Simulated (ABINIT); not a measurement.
CaF2 (Fm-3m): refractive index against wavelength

The refractive index of CaF2 (Fm-3m) below the direct gap (7.59 eV on the mesh) is read from one computed spectrum, n = √(Re ε).

Cell: a, b, c = 3.862, 3.862, 3.862 Å (primitive vectors), 3 atoms.

Method: ABINIT 10.8.3, PBE, independent particles, k-mesh 10×10×10, Lorentzian half width 0.05 eV.

Launch of the response step: `optic optic.abi`. The run took 32 s, its band step included, on 4 threads of AMD EPYC 9R45 96-Core Processor (Zen 5) (shared host).

| wavelength (nm) | photon energy E (eV) | n |
| --- | --- | --- |
| 532 | 2.331 | 1.5243 |
| 450 | 2.755 | 1.5304 |
| 405 | 3.061 | ? |
| 365 | 3.397 | 1.5421 |
| 308 | 4.025 | 1.5571 |
| 266 | 4.661 | 1.5766 |
| 248 | 4.999 | 1.5892 |

In the single-oscillator model n² − 1 = E₀E_d/(E₀² − E²), so 1/(n² − 1) = E₀/E_d − E²/(E₀E_d) is linear in E².

Working, on the rows shown:

| x = E² (eV²) | y = 1/(n² − 1) |
| --- | --- |
| 5.43137 | 0.755578 |
| 7.59115 | 0.745088 |
| 11.5384 | 0.725651 |
| 16.2043 | 0.701971 |
| 21.7255 | 0.673098 |
| 24.9936 | 0.655498 |

Means: x̄ = 14.581, ȳ = 0.70948. Σ(x − x̄)(y − ȳ) = -1.554, Σ(x − x̄)² = 303.9. Slope = -1.554 / 303.9 = -0.005113; intercept = ȳ − slope · x̄ = 0.78404. Turned back into n, the line misses the rows shown by at most 0.00054.

Problem. What does the fit predict for the withheld row, and how well does it do?

Solution. At x = 9.3718 the line gives y = 0.73612, that is 1.5357. The run gave 1.5356, so the interpolation is off by 0.00014, 0.2 % of the range in the table.

Refitted with all rows, the slope is -0.005116 and the intercept 0.78411. These give E₀ = √(intercept/−slope) = 12.38 eV and E_d = E₀/intercept = 15.8 eV; E₀ is 1.6 times the direct gap. The electronic limit at long wavelengths, without lattice vibrations, is n = √(1 + 1/intercept) = 1.508. Excitons are left out and so are local fields; PBE gaps are as a rule too small. The values come from a sum over the points of one k-mesh and carry its error, which grows as the direct gap shrinks.
